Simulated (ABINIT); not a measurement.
# Rhodium (Fm-3m): phonons and their coupling to the electrons

How strong is the electron-phonon coupling in Rhodium (Fm-3m)?

Calculated with ABINIT 10.8.3; DFT PBE, scalar-relativistic, plane waves, PseudoDojo norm-conserving pseudopotentials.

The database entry behind the starting cell differs from later determinations by our own check (an axis about 0.2 % short against later determinations), so it need not match the best structure at ambient conditions.

**1. The structure**

Symmetry: Fm-3m, No. 225, cubic system. The conventional cell has a = 3.796 Å, b = 3.796 Å, c = 3.796 Å, α = 90.00°, β = 90.00°, γ = 90.00°. Rh has 12 Rh at 2.68 Å nearest.

**2. A first look**

A first run with smearing and empty bands tells whether the crystal has a gap, which decides between fixed occupations and smearing later on.

Input file probe.abi:

```
# ground state
tolvrs 1.0d-08
prtden 1
prtwf 1

# basis, mesh and filling
ecut 40.0
ngkpt 8 8 8
nshiftk 1
shiftk 0.0 0.0 0.0
istwfk *1
occopt 7
tsmear 0.005
nband 15
nstep 100
diemac 9.0
prtebands 0
prtgsr 0

# cell and atoms
acell 5.071959174 5.071959174 5.071959174
rprim 
    0.0 0.7071067812 0.7071067812
    0.7071067812 0.0 0.7071067812
    0.7071067812 0.7071067812 0.0
ntypat 1
znucl 45
natom 1
typat 1
xred 
    0.0 0.0 0.0
pp_dirpath "./pseudo"
pseudos "Rh.upf"
```

Started as:

```console
$ OMP_NUM_THREADS=1 mpirun -n 4 abinit probe.abi > probe.log
```

Numbers of over 12 decimals in the logs are rounded to 6 here.

probe.abo, the main output file:

```text
[banners, grids, parts of the stress and lines that vanish by symmetry left out]
- input  file    -> probe.abi
- output file    -> probe.abo
- root for input  files -> probei
[...]
Symmetries : space group Fm -3 m (#225); Bravais cF (face-center cubic)
[...]
mpw =        1139          nfft =       27000          nkpt =          29
[...]
== DATASET  1 ==================================================================
[...]
cutoff_energies: {ecut:  40.0, pawecutdg:  -1.0, }
[...]
ETOT  1  -117.23054895200    -1.172E+02 2.116E-01 1.066E+02
 ETOT  2  -117.25589412538    -2.535E-02 7.920E-03 1.180E+02
 ETOT  3  -117.28769532818    -3.180E-02 9.788E-03 5.988E-02
 ETOT  4  -117.28771633695    -2.101E-05 1.635E-03 2.646E-04
 ETOT  5  -117.28771638424    -4.729E-08 1.005E-03 5.875E-06
 ETOT  6  -117.28771638541    -1.165E-09 1.372E-04 6.831E-08
 ETOT  7  -117.28771638542    -1.744E-11 8.300E-05 2.160E-11
 At SCF step    7       vres2   =  2.16E-11 < tolvrs=  1.00E-08 =>converged.
[...]
sigma(1 1)= -2.57773783E-04  sigma(3 2)=  0.00000000E+00
  sigma(2 2)= -2.57773783E-04  sigma(3 1)=  0.00000000E+00
  sigma(3 3)= -2.57773783E-04  sigma(2 1)=  0.00000000E+00
[...]
convergence: {deltae: -1.744E-11, res2:  2.160E-11, residm:  8.300E-05, diffor: null, }
etotal    :  -1.17287716E+02
[...]
sigma(1 1)= -2.57773783E-04  sigma(3 2)=  0.00000000E+00
  sigma(2 2)= -2.57773783E-04  sigma(3 1)=  0.00000000E+00
  sigma(3 3)= -2.57773783E-04  sigma(2 1)=  0.00000000E+00
[...]
- sigma(1 1)= -7.58396653E+00  sigma(3 2)=  0.00000000E+00
- sigma(2 2)= -7.58396653E+00  sigma(3 1)=  0.00000000E+00
- sigma(3 3)= -7.58396653E+00  sigma(2 1)=  0.00000000E+00
[...]
fcart     -0.0000000000E+00 -0.0000000000E+00 -0.0000000000E+00
           strten     -2.5777378292E-04 -2.5777378292E-04 -2.5777378292E-04
================================================================================

[key lines of the parts left out:]
pressure_GPa:   7.5840E+00
```

The job ended after 5.4 s (4 MPI ranks of Arm Neoverse V1, shared host).

This step gave:

| Property | Result |
| --- | --- |
| volume per atom | 13.67 Å³ |
| pressure | 7.584 GPa |
| gap on the k-mesh | 0 eV |

No gap opens on this mesh, so smearing is kept; the printed pressure holds the stress of the finite basis too.

**3. Relaxing the cell and atoms**

The harmonic expansion needs vanishing forces, and a free crystal bears no stress, so cell and atoms are brought to rest. Stress is more sensitive to the basis than forces are: the last 3 Ha under the cutoff are smoothed with ecutsm, and the cutoff is raised above that of the later runs.

Input file relax.abi:

```
# relaxation
ionmov 2
optcell 2
dilatmx 1.08
ntime 40
tolmxf 1.0d-05
tolvrs 1.0d-14
prtwf 0
prtden 0
chksymtnons 0

# basis, mesh and filling
ecut 49.0
ecutsm 3.0
ngkpt 12 12 12
nshiftk 1
shiftk 0.0 0.0 0.0
istwfk *1
occopt 7
tsmear 0.01
nband 15
nstep 100
diemac 1000000.0
prtebands 0
prtgsr 0

# cell and atoms
acell 5.071959174 5.071959174 5.071959174
rprim 
    0.0 0.7071067812 0.7071067812
    0.7071067812 0.0 0.7071067812
    0.7071067812 0.7071067812 0.0
ntypat 1
znucl 45
natom 1
typat 1
xred 
    0.0 0.0 0.0
pp_dirpath "./pseudo"
pseudos "Rh.upf"
```

Started as:

```console
$ OMP_NUM_THREADS=1 mpirun -n 4 abinit relax.abi > relax.log
```

relax.abo, the main output file:

```text
[banners, grids, parts of the stress and lines that vanish by symmetry left out]
- input  file    -> relax.abi
- output file    -> relax.abo
- root for input  files -> relaxi
[...]
Symmetries : space group Fm -3 m (#225); Bravais cF (face-center cubic)
[...]
mpw =        1932          nfft =       46656          nkpt =          72
[...]
== DATASET  1 ==================================================================
[...]
cutoff_energies: {ecut:  49.0, pawecutdg:  -1.0, }
[...]
ETOT  1  -117.22725957096    -1.172E+02 3.185E-01 1.830E+02
 ETOT  2  -117.26138282088    -3.412E-02 1.141E-02 1.778E+02
 ETOT  3  -117.28970275490    -2.832E-02 5.836E-03 3.011E-02
 ETOT  4  -117.28970900767    -6.253E-06 3.742E-03 9.199E-04
 ETOT  5  -117.28970911758    -1.099E-07 1.894E-03 3.519E-06
[...]
At SCF step    9       vres2   =  1.12E-15 < tolvrs=  1.00E-14 =>converged.
[...]
sigma(1 1)= -2.76830739E-04  sigma(3 2)=  0.00000000E+00
  sigma(2 2)= -2.76830739E-04  sigma(3 1)=  0.00000000E+00
  sigma(3 3)= -2.76830739E-04  sigma(2 1)=  0.00000000E+00
[...]
convergence: {deltae:  4.420E-12, res2:  1.125E-15, residm:  5.294E-04, diffor: null, }
etotal    :  -1.17289709E+02
[...]
ETOT  1  -117.27791675803    -1.173E+02 5.265E-04 8.263E+01
[...]
At SCF step    9       vres2   =  1.76E-15 < tolvrs=  1.00E-14 =>converged.
[...]
sigma(1 1)= -4.20292332E-05  sigma(3 2)=  0.00000000E+00
  sigma(2 2)= -4.20292332E-05  sigma(3 1)=  0.00000000E+00
  sigma(3 3)= -4.20292332E-05  sigma(2 1)=  0.00000000E+00
[...]
convergence: {deltae: -2.714E-12, res2:  1.757E-15, residm:  1.985E-05, diffor: null, }
etotal    :  -1.17290072E+02
[...]
ETOT  1  -117.28965937018    -1.173E+02 2.581E-05 2.832E+00
[...]
At SCF step    8       vres2   =  3.02E-16 < tolvrs=  1.00E-14 =>converged.
[...]
sigma(1 1)= -2.12326748E-06  sigma(3 2)=  0.00000000E+00
  sigma(2 2)= -2.12326748E-06  sigma(3 1)=  0.00000000E+00
  sigma(3 3)= -2.12326748E-06  sigma(2 1)=  0.00000000E+00
[...]
convergence: {deltae:  4.263E-13, res2:  3.024E-16, residm:  9.821E-06, diffor: null, }
etotal    :  -1.17290081E+02
[...]
ETOT  1  -117.29008001202    -1.173E+02 8.176E-06 8.162E-03
[...]
ETOT  6  -117.29008123536    -1.521E-12 4.402E-06 2.658E-12
 ETOT  7  -117.29008123535     5.656E-12 5.386E-06 2.362E-15
 At SCF step    7       vres2   =  2.36E-15 < tolvrs=  1.00E-14 =>converged.
[...]
sigma(1 1)= -1.81527754E-08  sigma(3 2)=  0.00000000E+00
  sigma(2 2)= -1.81527754E-08  sigma(3 1)=  0.00000000E+00
  sigma(3 3)= -1.81527754E-08  sigma(2 1)=  0.00000000E+00
[...]
convergence: {deltae:  5.656E-12, res2:  2.362E-15, residm:  5.386E-06, diffor: null, }
etotal    :  -1.17290081E+02
[...]
At Broyd/MD step   4, gradients are converged :
[...]
sigma(1 1)= -1.81527754E-08  sigma(3 2)=  0.00000000E+00
  sigma(2 2)= -1.81527754E-08  sigma(3 1)=  0.00000000E+00
  sigma(3 3)= -1.81527754E-08  sigma(2 1)=  0.00000000E+00
[...]
- sigma(1 1)= -5.34073091E-04  sigma(3 2)=  0.00000000E+00
- sigma(2 2)= -5.34073091E-04  sigma(3 1)=  0.00000000E+00
- sigma(3 3)= -5.34073091E-04  sigma(2 1)=  0.00000000E+00
[...]
fcart     -0.0000000000E+00 -0.0000000000E+00 -0.0000000000E+00
           strten     -1.8152775408E-08 -1.8152775408E-08 -1.8152775408E-08
================================================================================

[key lines of the parts left out:]
pressure_GPa:   5.3407E-04
Total energy (etotal) [Ha]= -1.17290081235351E+02
```

Wall time 58 s (4 MPI ranks).

The steps of the relaxation:

```csv
step,energy less that of the first step (eV),largest force (eV/Å),volume (Å³)
1,0.0000,0.0000,13.67
2,-0.0099,0.0000,14.01
3,-0.0101,0.0000,14.08
4,-0.0101,0.0000,14.08
```

```csv
"conventional cell, symmetrised",before,after,change
a (Å),3.796,3.833,+1.0 %
b (Å),3.796,3.833,+1.0 %
c (Å),3.796,3.833,+1.0 %
volume (Å³/atom),13.67,14.08,+3.0 %
```

Final coordinates:

```xyz
1
Lattice="0.0000 1.9167 1.9167 1.9167 0.0000 1.9167 1.9167 1.9167 0.0000" Properties=species:S:1:pos:R:3 pbc="T T T"
Rh    0.0000    0.0000    0.0000
```

Read from the output:

| Quantity | Value |
| --- | --- |
| volume per atom | 14.08 Å³ |
| pressure | 5.34e-4 GPa |

The volume changes by +3.0 % in this run and stands +3.0 % from the first cell.

**4. Self-consistent run for the response**

First-order wavefunctions inherit every error of the ground state, hence the very tight tolvrs. Smearing stays on, as the first look found no gap above 0.3 eV.

Input file gs.abi:

```
# ground state
tolvrs 1.0d-16
prtden 1
prtwf 1

# basis, mesh and filling
ecut 40.0
ngkpt 12 12 12
nshiftk 1
shiftk 0.0 0.0 0.0
istwfk *1
occopt 7
tsmear 0.01
nband 15
nstep 100
diemac 1000000.0
prtebands 0
prtgsr 0

# cell and atoms
acell 5.12226066 5.12226066 5.12226066
rprim 
    0.0 0.7071067812 0.7071067812
    0.7071067812 0.0 0.7071067812
    0.7071067812 0.7071067812 0.0
ntypat 1
znucl 45
natom 1
typat 1
xred 
    0.0 0.0 0.0
pp_dirpath "./pseudo"
pseudos "Rh.upf"
```

Started as:

```console
$ OMP_NUM_THREADS=1 mpirun -n 4 abinit gs.abi > gs.log
```

gs.abo, the main output file:

```text
[banners, grids, parts of the stress and lines that vanish by symmetry left out]
- input  file    -> gs.abi
- output file    -> gs.abo
- root for input  files -> gsi
[...]
Symmetries : space group Fm -3 m (#225); Bravais cF (face-center cubic)
[...]
mpw =        1174          nfft =       27000          nkpt =          72
[...]
== DATASET  1 ==================================================================
[...]
cutoff_energies: {ecut:  40.0, pawecutdg:  -1.0, }
[...]
ETOT  1  -117.22983270532    -1.172E+02 3.667E-01 1.082E+02
 ETOT  2  -117.25883415304    -2.900E-02 6.542E-02 1.101E+02
 ETOT  3  -117.28981772051    -3.098E-02 5.460E-03 1.688E-02
 ETOT  4  -117.28982593846    -8.218E-06 2.343E-03 5.687E-04
 ETOT  5  -117.28982605977    -1.213E-07 1.451E-03 2.411E-06
[...]
ETOT  9  -117.28982606002     1.393E-12 4.616E-04 1.762E-15
 ETOT 10  -117.28982606002    -2.146E-12 2.097E-04 9.179E-18
 At SCF step   10       vres2   =  9.18E-18 < tolvrs=  1.00E-16 =>converged.
[...]
sigma(1 1)=  3.92677130E-05  sigma(3 2)=  0.00000000E+00
  sigma(2 2)=  3.92677130E-05  sigma(3 1)=  0.00000000E+00
  sigma(3 3)=  3.92677130E-05  sigma(2 1)=  0.00000000E+00
[...]
convergence: {deltae: -2.146E-12, res2:  9.179E-18, residm:  2.097E-04, diffor: null, }
etotal    :  -1.17289826E+02
[...]
sigma(1 1)=  3.92677130E-05  sigma(3 2)=  0.00000000E+00
  sigma(2 2)=  3.92677130E-05  sigma(3 1)=  0.00000000E+00
  sigma(3 3)=  3.92677130E-05  sigma(2 1)=  0.00000000E+00
[...]
- sigma(1 1)=  1.15529600E+00  sigma(3 2)=  0.00000000E+00
- sigma(2 2)=  1.15529600E+00  sigma(3 1)=  0.00000000E+00
- sigma(3 3)=  1.15529600E+00  sigma(2 1)=  0.00000000E+00
[...]
fcart     -0.0000000000E+00 -0.0000000000E+00 -0.0000000000E+00
           strten      3.9267712960E-05  3.9267712960E-05  3.9267712960E-05
================================================================================

[key lines of the parts left out:]
pressure_GPa:  -1.1553E+00
```

It took 13 s on 4 MPI ranks.

Numbers from this step:

- pressure: -1.155 GPa

The cell stands at -1.2 GPa: the relaxation ran with a smoothed and higher cutoff, and the difference is a stress of the finite basis.

(Continued in part 2 of 5.)

[Host names and launcher messages were left out of these logs when they were recorded.]

[Logs are printed without paths, hosts, clocks, repeated set-up lines and the standing remarks that a program may print on its own settings, such as how far it seeks lower states.]

[Hosts, paths, dates, database ids (printed as entryN), source tags and the programs' standing remarks are cut or masked in the printed files.]
